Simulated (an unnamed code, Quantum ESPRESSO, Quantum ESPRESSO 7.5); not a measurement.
**Na(100), 7 layers: vacuum level and surface dipole**

Aim: the work function of each face of Na(100), 7 layers, and how it moves with functional, pseudopotentials and boundary condition.

Calculated with Quantum ESPRESSO 7.5; plane-wave DFT, PBE, GBRV ultrasoft pseudopotentials (cross-check by the unnamed code with PAW datasets).

**What experiment says.**

“Anisotropic work function of elemental crystals” (2019, arxiv:1902.07811) quotes from earlier work for Na (polycrystalline sample, no single face): work function, loosely compared (polycrystalline sample, no single face) 2.75 eV.

## Step 1: The starting structure

The cell holds 7 atoms: 7 Na. Cell: a = 4.230 Å, b = 4.230 Å, c = 28.690 Å, α = 90.0°, β = 90.0°, γ = 90.0°. It derives from Na. Vacuum lies along c.

## Step 2: Relaxation with pw.x

The free layers are relaxed; atoms flagged 0 0 0 stay at their bulk places.

Input file relax.in:

```
&control
  prefix = 'relax'
  outdir = './out'
  pseudo_dir = './pseudo'
  nstep = 40
  forc_conv_thr = 0.001
  calculation = 'relax'
/
&system
  ibrav = 0
  nat = 7
  ntyp = 1
  ecutwfc = 40
  ecutrho = 200
  occupations = 'smearing'
  smearing = 'mv'
  degauss = 0.02
/
&electrons
  conv_thr = 1e-07
  mixing_beta = 0.4
  electron_maxstep = 120
  mixing_mode = 'local-TF'
/
&ions
/
ATOMIC_SPECIES
  Na  22.9898  na_pbe_v1.5.uspp.F.UPF
CELL_PARAMETERS angstrom
  4.23000000000000 0.00000000000000 0.00000000000000
  0.00000000000000 4.23000000000000 0.00000000000000
  0.00000000000000 0.00000000000000 28.69000000000000
ATOMIC_POSITIONS crystal
  Na  0.000000000000 0.000000000000 0.278842802370
  Na  0.500000000000 0.500000000000 0.352561868247
  Na  0.000000000000 0.000000000000 0.426280934123 0 0 0
  Na  0.500000000000 0.500000000000 0.500000000000 0 0 0
  Na  0.000000000000 0.000000000000 0.573719065877 0 0 0
  Na  0.500000000000 0.500000000000 0.647438131753
  Na  0.000000000000 0.000000000000 0.721157197630
K_POINTS automatic
  6 6 1 0 0 0
```

The run is started by

```
$ OMP_NUM_THREADS=1 mpirun -n 4 pw.x -nk 2 -in relax.in > relax.out
```

The log of the run:

```text
Program PWSCF v.7.5 starts
[citation notice left out]

     Parallel version (MPI & OpenMP), running on       4 processor cores
     Number of MPI processes:                 4
     Threads/MPI process:                     1

     MPI processes distributed on     1 nodes
[...]
Current dimensions of program PWSCF are:
     Max number of different atomic species (ntypx) = 10
     Max number of k-points (npk) =  40000
     Max angular momentum in pseudopotentials (lmaxx) =  4
     Message from routine setup:
     using ibrav=0 with symmetry is DISCOURAGED, use correct ibrav instead

     K-points division:     npool     =       2
     R & G space division:  proc/nbgrp/npool/nimage =       2
     Subspace diagonalization in iterative solution of the eigenvalue problem:
     a serial algorithm will be used

     Parallelization info
     --------------------
     sticks:   dense  smooth     PW     G-vecs:    dense   smooth      PW
     Min         502     402    120                82604    59126    9546
     Max         503     403    121                82629    59137    9565
     Sum        1005     805    241               165233   118263   19111

     Using Slab Decomposition

     bravais-lattice index     =            0
     lattice parameter (alat)  =       7.9935  a.u.
     unit-cell volume          =    3464.2393 (a.u.)^3
     number of atoms/cell      =            7
     number of atomic types    =            1
     number of electrons       =        63.00
     number of Kohn-Sham states=           38
     kinetic-energy cutoff     =      40.0000  Ry
     charge density cutoff     =     200.0000  Ry
     scf convergence threshold =      1.0E-07
     mixing beta               =       0.4000
     number of iterations used =            8  local-TF  mixing
     energy convergence thresh.=      1.0E-04
     force convergence thresh. =      1.0E-03
     Exchange-correlation=  SLA  PW   PBX  PBC
                           (   1   4   3   4   0   0   0)
     nstep                     =           40

     celldm(1)=   7.993542  celldm(2)=   0.000000  celldm(3)=   0.000000
     celldm(4)=   0.000000  celldm(5)=   0.000000  celldm(6)=   0.000000

     crystal axes: (cart. coord. in units of alat)
               a(1) = (   1.000000   0.000000   0.000000 )
               a(2) = (   0.000000   1.000000   0.000000 )
               a(3) = (   0.000000   0.000000   6.782506 )

     reciprocal axes: (cart. coord. in units 2 pi/alat)
               b(1) = (  1.000000  0.000000  0.000000 )
               b(2) = (  0.000000  1.000000  0.000000 )
               b(3) = (  0.000000  0.000000  0.147438 )

     PseudoPot. # 1 for Na read from file:
     ./pseudo/na_pbe_v1.5.uspp.F.UPF
     Pseudo is Ultrasoft, Zval =  9.0
     Generated by new atomic code, or converted to UPF format
     Using radial grid of  819 points,  5 beta functions with:
                l(1) =   0
                l(2) =   0
                l(3) =   1
                l(4) =   1
                l(5) =   2
     Q(r) pseudized with  8 coefficients,  rinner =    1.250   1.250   1.250
                                                       1.250   1.250

     atomic species   valence    mass     pseudopotential
     Na                9.00    22.98980     Na( 1.00)

     16 Sym. Ops., with inversion, found

   Cartesian axes

     site n.     atom                  positions (alat units)
         1        Na     tau(   1) = (   0.0000000   0.0000000   1.8912530  )
         2        Na     tau(   2) = (   0.5000000   0.5000000   2.3912530  )
         3        Na     tau(   3) = (   0.0000000   0.0000000   2.8912530  )
         4        Na     tau(   4) = (   0.5000000   0.5000000   3.3912530  )
         5        Na     tau(   5) = (   0.0000000   0.0000000   3.8912530  )
         6        Na     tau(   6) = (   0.5000000   0.5000000   4.3912530  )
         7        Na     tau(   7) = (   0.0000000   0.0000000   4.8912530  )

     number of k points=    10  Marzari-Vanderbilt smearing, width (Ry)=  0.0200
                       cart. coord. in units 2pi/alat
        k(    1) = (   0.0000000   0.0000000   0.0000000), wk =   0.0555556
        k(    2) = (   0.0000000   0.1666667   0.0000000), wk =   0.2222222
        k(    3) = (   0.0000000   0.3333333   0.0000000), wk =   0.2222222
        k(    4) = (   0.0000000  -0.5000000   0.0000000), wk =   0.1111111
        k(    5) = (   0.1666667   0.1666667   0.0000000), wk =   0.2222222
        k(    6) = (   0.1666667   0.3333333   0.0000000), wk =   0.4444444
        k(    7) = (   0.1666667  -0.5000000   0.0000000), wk =   0.2222222
        k(    8) = (   0.3333333   0.3333333   0.0000000), wk =   0.2222222
        k(    9) = (   0.3333333  -0.5000000   0.0000000), wk =   0.2222222
        k(   10) = (  -0.5000000  -0.5000000   0.0000000), wk =   0.0555556

     Dense  grid:   165233 G-vectors     FFT dimensions: (  36,  36, 250)

     Smooth grid:   118263 G-vectors     FFT dimensions: (  36,  36, 225)

     Estimated max dynamical RAM per process >     161.57 MB

     Estimated total dynamical RAM >     605.95 MB

     Initial potential from superposition of free atoms

     starting charge      62.9560, renormalised to      63.0000

     negative rho (up, down):  8.581E-04 0.000E+00
     Starting wfcs are   35 randomized atomic wfcs +    3 random wfcs

     total cpu time spent up to now is        1.0 secs

     per-process dynamical memory:    81.9 Mb

     Self-consistent Calculation

     iteration #  1     ecut=    40.00 Ry     beta= 0.40
     Davidson diagonalization with overlap
     ethr =  1.00E-02,  avg # of iterations =  6.3

     Threshold (ethr) on eigenvalues was too large:
     Diagonalizing with lowered threshold

     Davidson diagonalization with overlap
     ethr =  3.56E-04,  avg # of iterations =  3.6

     negative rho (up, down):  1.123E-05 0.000E+00

     total cpu time spent up to now is        6.0 secs

     total energy              =    -667.39460265 Ry
     estimated scf accuracy    <       0.22533094 Ry

     iteration #  2     ecut=    40.00 Ry     beta= 0.40
[...]
total energy              =    -667.37272029 Ry
     estimated scf accuracy    <       0.14010914 Ry

     iteration #  3     ecut=    40.00 Ry     beta= 0.40
[...]
total energy              =    -667.38197008 Ry
     estimated scf accuracy    <       0.00800325 Ry

     iteration #  4     ecut=    40.00 Ry     beta= 0.40
[...]
total energy              =    -667.38297154 Ry
     estimated scf accuracy    <       0.01527252 Ry

     iteration #  5     ecut=    40.00 Ry     beta= 0.40
[...]
total energy              =    -667.38244332 Ry
     estimated scf accuracy    <       0.01273123 Ry

     iteration #  6     ecut=    40.00 Ry     beta= 0.40
[...]
total energy              =    -667.38172268 Ry
     estimated scf accuracy    <       0.00740789 Ry

     iteration #  7     ecut=    40.00 Ry     beta= 0.40
[...]
total energy              =    -667.38115344 Ry
     estimated scf accuracy    <       0.00387818 Ry

     iteration #  8     ecut=    40.00 Ry     beta= 0.40
[...]
negative rho (up, down):  3.038E-05 0.000E+00

[...]
total energy              =    -667.38145075 Ry
     estimated scf accuracy    <       0.00030072 Ry

     iteration #  9     ecut=    40.00 Ry     beta= 0.40
[...]
negative rho (up, down):  9.407E-05 0.000E+00

[...]
total energy              =    -667.38155580 Ry
     estimated scf accuracy    <       0.00007613 Ry

     iteration # 10     ecut=    40.00 Ry     beta= 0.40
[...]
negative rho (up, down):  2.343E-05 0.000E+00

[...]
total energy              =    -667.38158100 Ry
     estimated scf accuracy    <       0.00002143 Ry

     iteration # 11     ecut=    40.00 Ry     beta= 0.40
[...]
negative rho (up, down):  2.973E-05 0.000E+00

[...]
total energy              =    -667.38158125 Ry
     estimated scf accuracy    <       0.00000892 Ry

     iteration # 12     ecut=    40.00 Ry     beta= 0.40
[...]
negative rho (up, down):  1.944E-05 0.000E+00

[...]
total energy              =    -667.38158186 Ry
     estimated scf accuracy    <       0.00000036 Ry

     iteration # 13     ecut=    40.00 Ry     beta= 0.40
[...]
negative rho (up, down):  6.020E-07 0.000E+00

[...]
End of self-consistent calculation

          k = 0.0000 0.0000 0.0000 ( 14689 PWs)   bands (ev):

   -53.8522 -53.8522 -53.5063 -53.4566 -53.4566 -53.4532 -53.4532 -25.7792
   -25.7792 -25.7635 -25.7635 -25.7635 -25.7635 -25.4284 -25.4284 -25.4257
   -25.3849 -25.3833 -25.3796 -25.3796 -25.3792 -25.3792 -25.3728 -25.3705
   -25.3670 -25.3670 -25.3663 -25.3663  -3.5511  -3.1475  -2.5178  -1.6590
    -0.6940   0.2792   1.1862   2.0241   2.1573   3.4120

          k = 0.0000 0.1667 0.0000 ( 14768 PWs)   bands (ev):

   -53.8522 -53.8522 -53.5063 -53.4565 -53.4565 -53.4532 -53.4532 -25.7792
   -25.7792 -25.7647 -25.7647 -25.7634 -25.7634 -25.4300 -25.4280 -25.4259
   -25.3847 -25.3838 -25.3816 -25.3811 -25.3788 -25.3785 -25.3714 -25.3700
   -25.3677 -25.3673 -25.3673 -25.3672  -3.3109  -2.9088  -2.2813  -1.4254
    -0.4642   0.5024   1.4007   2.1317   2.2056   2.4218

          k = 0.0000 0.3333 0.0000 ( 14768 PWs)   bands (ev):

   -53.8522 -53.8522 -53.5062 -53.4563 -53.4563 -53.4533 -53.4533 -25.7790
   -25.7790 -25.7670 -25.7670 -25.7632 -25.7632 -25.4330 -25.4272 -25.4264
   -25.3859 -25.3854 -25.3841 -25.3831 -25.3767 -25.3766 -25.3704 -25.3697
   -25.3694 -25.3694 -25.3684 -25.3676  -2.5968  -2.1988  -1.5779  -0.7307
     0.1638   0.2192   0.5411   1.1779   1.2005   2.0439

          k = 0.0000-0.5000 0.0000 ( 14752 PWs)   bands (ev):

   -53.8521 -53.8521 -53.5062 -53.4563 -53.4563 -53.4533 -53.4533 -25.7789
   -25.7789 -25.7682 -25.7682 -25.7630 -25.7630 -25.4345 -25.4267 -25.4267
   -25.3867 -25.3866 -25.3854 -25.3834 -25.3750 -25.3750 -25.3711 -25.3709
   -25.3700 -25.3699 -25.3688 -25.3676  -1.4379  -1.4156  -1.0703  -0.9997
    -0.4843  -0.3593   0.3178   0.5257   1.2333   1.5359

          k = 0.1667 0.1667 0.0000 ( 14753 PWs)   bands (ev):

   -53.8522 -53.8522 -53.5063 -53.4564 -53.4564 -53.4533 -53.4532 -25.7791
   -25.7791 -25.7646 -25.7645 -25.7645 -25.7645 -25.4298 -25.4295 -25.4258
   -25.3846 -25.3841 -25.3813 -25.3808 -25.3807 -25.3797 -25.3711 -25.3696
   -25.3686 -25.3684 -25.3675 -25.3668  -3.0718  -2.6711  -2.0458  -1.1926
    -0.2354   0.7248   1.6170   2.1445   2.4244   2.5071

          k = 0.1667 0.3333 0.0000 ( 14803 PWs)   bands (ev):

   -53.8521 -53.8521 -53.5062 -53.4563 -53.4563 -53.4533 -53.4533 -25.7789
   -25.7789 -25.7669 -25.7669 -25.7643 -25.7643 -25.4328 -25.4289 -25.4259
   -25.3856 -25.3852 -25.3838 -25.3832 -25.3783 -25.3783 -25.3722 -25.3715
   -25.3688 -25.3684 -25.3678 -25.3677  -2.3607  -1.9641  -1.3452  -0.5009
     0.3846   0.4433   0.7583   1.3940   1.4188   2.2545

[...]
the Fermi energy is    -0.4533 ev

!    total energy              =    -667.38158223 Ry
     estimated scf accuracy    <       0.00000010 Ry
     smearing contrib. (-TS)   =      -0.00250834 Ry
     internal energy E=F+TS    =    -667.37907388 Ry

     The total energy is F=E-TS. E is the sum of the following terms:
     one-electron contribution =   -2306.67067549 Ry
     hartree contribution      =    1151.01381047 Ry
     xc contribution           =    -100.09236705 Ry
     ewald contribution        =     588.37015819 Ry

     convergence has been achieved in  13 iterations

     Forces acting on atoms (cartesian axes, Ry/au):

     atom    1 type  1   force =     0.00000000    0.00000000    0.00066833
     atom    2 type  1   force =     0.00000000    0.00000000    0.00063950
     atom    3 type  1   force =     0.00000000    0.00000000   -0.00104555
     atom    4 type  1   force =     0.00000000    0.00000000    0.00000000
     atom    5 type  1   force =     0.00000000    0.00000000    0.00104555
     atom    6 type  1   force =     0.00000000    0.00000000   -0.00063950
     atom    7 type  1   force =     0.00000000    0.00000000   -0.00066833

     Total force =     0.001308     Total SCF correction =     0.000369
     SCF correction compared to forces is large: reduce conv_thr to get better values

     BFGS Geometry Optimization
     Energy error            =      1.7E-06 Ry
     Gradient error          =      6.7E-04 Ry/Bohr

     bfgs converged in   1 scf cycles and   0 bfgs steps
     (criteria: energy <  1.0E-04 Ry, force <  1.0E-03 Ry/Bohr)

     End of BFGS Geometry Optimization

     Final energy             =    -667.3815822251 Ry
Begin final coordinates

ATOMIC_POSITIONS (crystal)
Na               0.0000000000        0.0000000000        0.2788428024
Na               0.5000000000        0.5000000000        0.3525618682
Na               0.0000000000        0.0000000000        0.4262809341    0   0   0
Na               0.5000000000        0.5000000000        0.5000000000    0   0   0
Na               0.0000000000        0.0000000000        0.5737190659    0   0   0
Na               0.5000000000        0.5000000000        0.6474381318
Na               0.0000000000        0.0000000000        0.7211571976
End final coordinates

[...]
=------------------------------------------------------------------------------=
   JOB DONE.
=------------------------------------------------------------------------------=
```

Run time: 37 s. Hardware: 4 MPI ranks of Arm Neoverse V2, shared host; peak memory 0.76 GiB; 2.4 min of CPU time.

The forces lay under the threshold from the start, so no ionic step was taken.

 On the free atoms the largest force ends at 0.017 eV/Å.

Numbers from this step:

```
free energy  : -9080.1890 eV
Fermi energy : -0.4533 eV
```

The program's own clock; routines nest. Time by routine:

| routine | wall time (s) | calls |
| --- | --- | --- |
| PWSCF | 36.14 | 1 |
| electrons | 34.8 | 1 |
| c_bands | 24.84 | 14 |
| cegterg | 23.34 | 70 |
| h_psi | 17.47 | 388 |
| fftw | 16.21 | 15010 |
| vloc_psi | 14.4 | 388 |
| sum_band | 4.97 | 14 |
| mix_rho | 3.31 | 14 |
| calbec | 2.29 | 478 |
| ffts | 1.95 | 1260 |
| h_psi:calbec | 1.51 | 388 |
| add_vuspsi | 1.49 | 388 |
| s_psi | 1.47 | 388 |

(Continued in part 2 of 6.)

[Logs are printed without paths, hosts, clocks, repeated set-up lines and the standing remarks that a program may print on its own settings, such as how far it seeks lower states.]

[Hosts, paths, dates, database ids (printed as entryN), source tags and the programs' standing remarks are cut or masked in the printed files.]

[Maps of the electrostatic potential energy from the unnamed code leave out the sawtooth potential of an applied field or a dipole correction, so their vacuum need not be flat; planar profiles and work functions include it.]
